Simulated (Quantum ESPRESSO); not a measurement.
# ZrO2 (Cubic zirconia): pressure against volume, fitted and tested on a withheld row

The database entry behind the starting cell differs from later determinations by our own check (about 0.5 % short), so it need not match the best structure at ambient conditions.

System: ZrO2 (Cubic zirconia), 1 Zr and 2 O in the cell, space group Fm-3m. From the study “ZrO2 (Cubic zirconia): a worked LO-TO splitting”.

Method: DFT LDA, scalar-relativistic, plane waves, GBRV ultrasoft pseudopotentials (Quantum ESPRESSO 7.5). Settings shared by all rows: cutoff 55 Ry, 8×8×8 k-mesh, fixed occupations, SCF threshold 1.00e-12 Ry.

Each row is one run; the cell is scaled evenly and the fractional positions agree within 0.0002.

The table, with one value held back (times on 4 MPI ranks of AMD EPYC 7B13 (Zen 3), shared host):

| volume (Å³/atom) | pressure (GPa) | time |
| --- | --- | --- |
| 9.9632 | 18.83 | 6.4 s |
| 10.281 | 8.57 | 6.4 s |
| 10.599 | ? | 6.4 s |
| 10.917 | -7.71 | 6.7 s |
| 11.235 | -14.14 | 7.1 s |

Fit the rows given and predict the pressure at volume = 10.599 Å³/atom.

**Law.** The bulk modulus is B = −dP/d ln V, and it changes with volume, so the pressure is fitted as a parabola in u = ln(V/10.599). In symbols, P = c0 + c1 u + c2 u², with pressure in GPa.

**Fit.** Least squares on 4 rows gives c0 = -0.20955, c1 = -272.051 and c2 = 572.586.

| volume (Å³/atom) | u | computed | fit | computed − fit |
| --- | --- | --- | --- | --- |
| 9.9632 | -0.061861 | 18.83 | 18.811 | 0.019 |
| 10.281 | -0.030462 | 8.57 | 8.609 | -0.039 |
| 10.917 | 0.029562 | -7.71 | -7.751 | 0.041 |
| 11.235 | 0.058274 | -14.14 | -14.119 | -0.021 |

At V = 10.599, where u = 0, the slope gives B = −dP/d ln V = 272 GPa. The fit crosses zero pressure at u = -7.7e-4, V = 10.59 Å³/atom.

**Prediction.** At volume = 10.599 Å³/atom, u = 0, so the law predicts -0.210 GPa. The computed value is -0.20 GPa, 0.010 above the prediction. The row lies between fitted rows, so this is an interpolation.

[Hosts, paths, dates, database ids (printed as entryN), source tags and the programs' standing remarks are cut or masked in the printed files.]
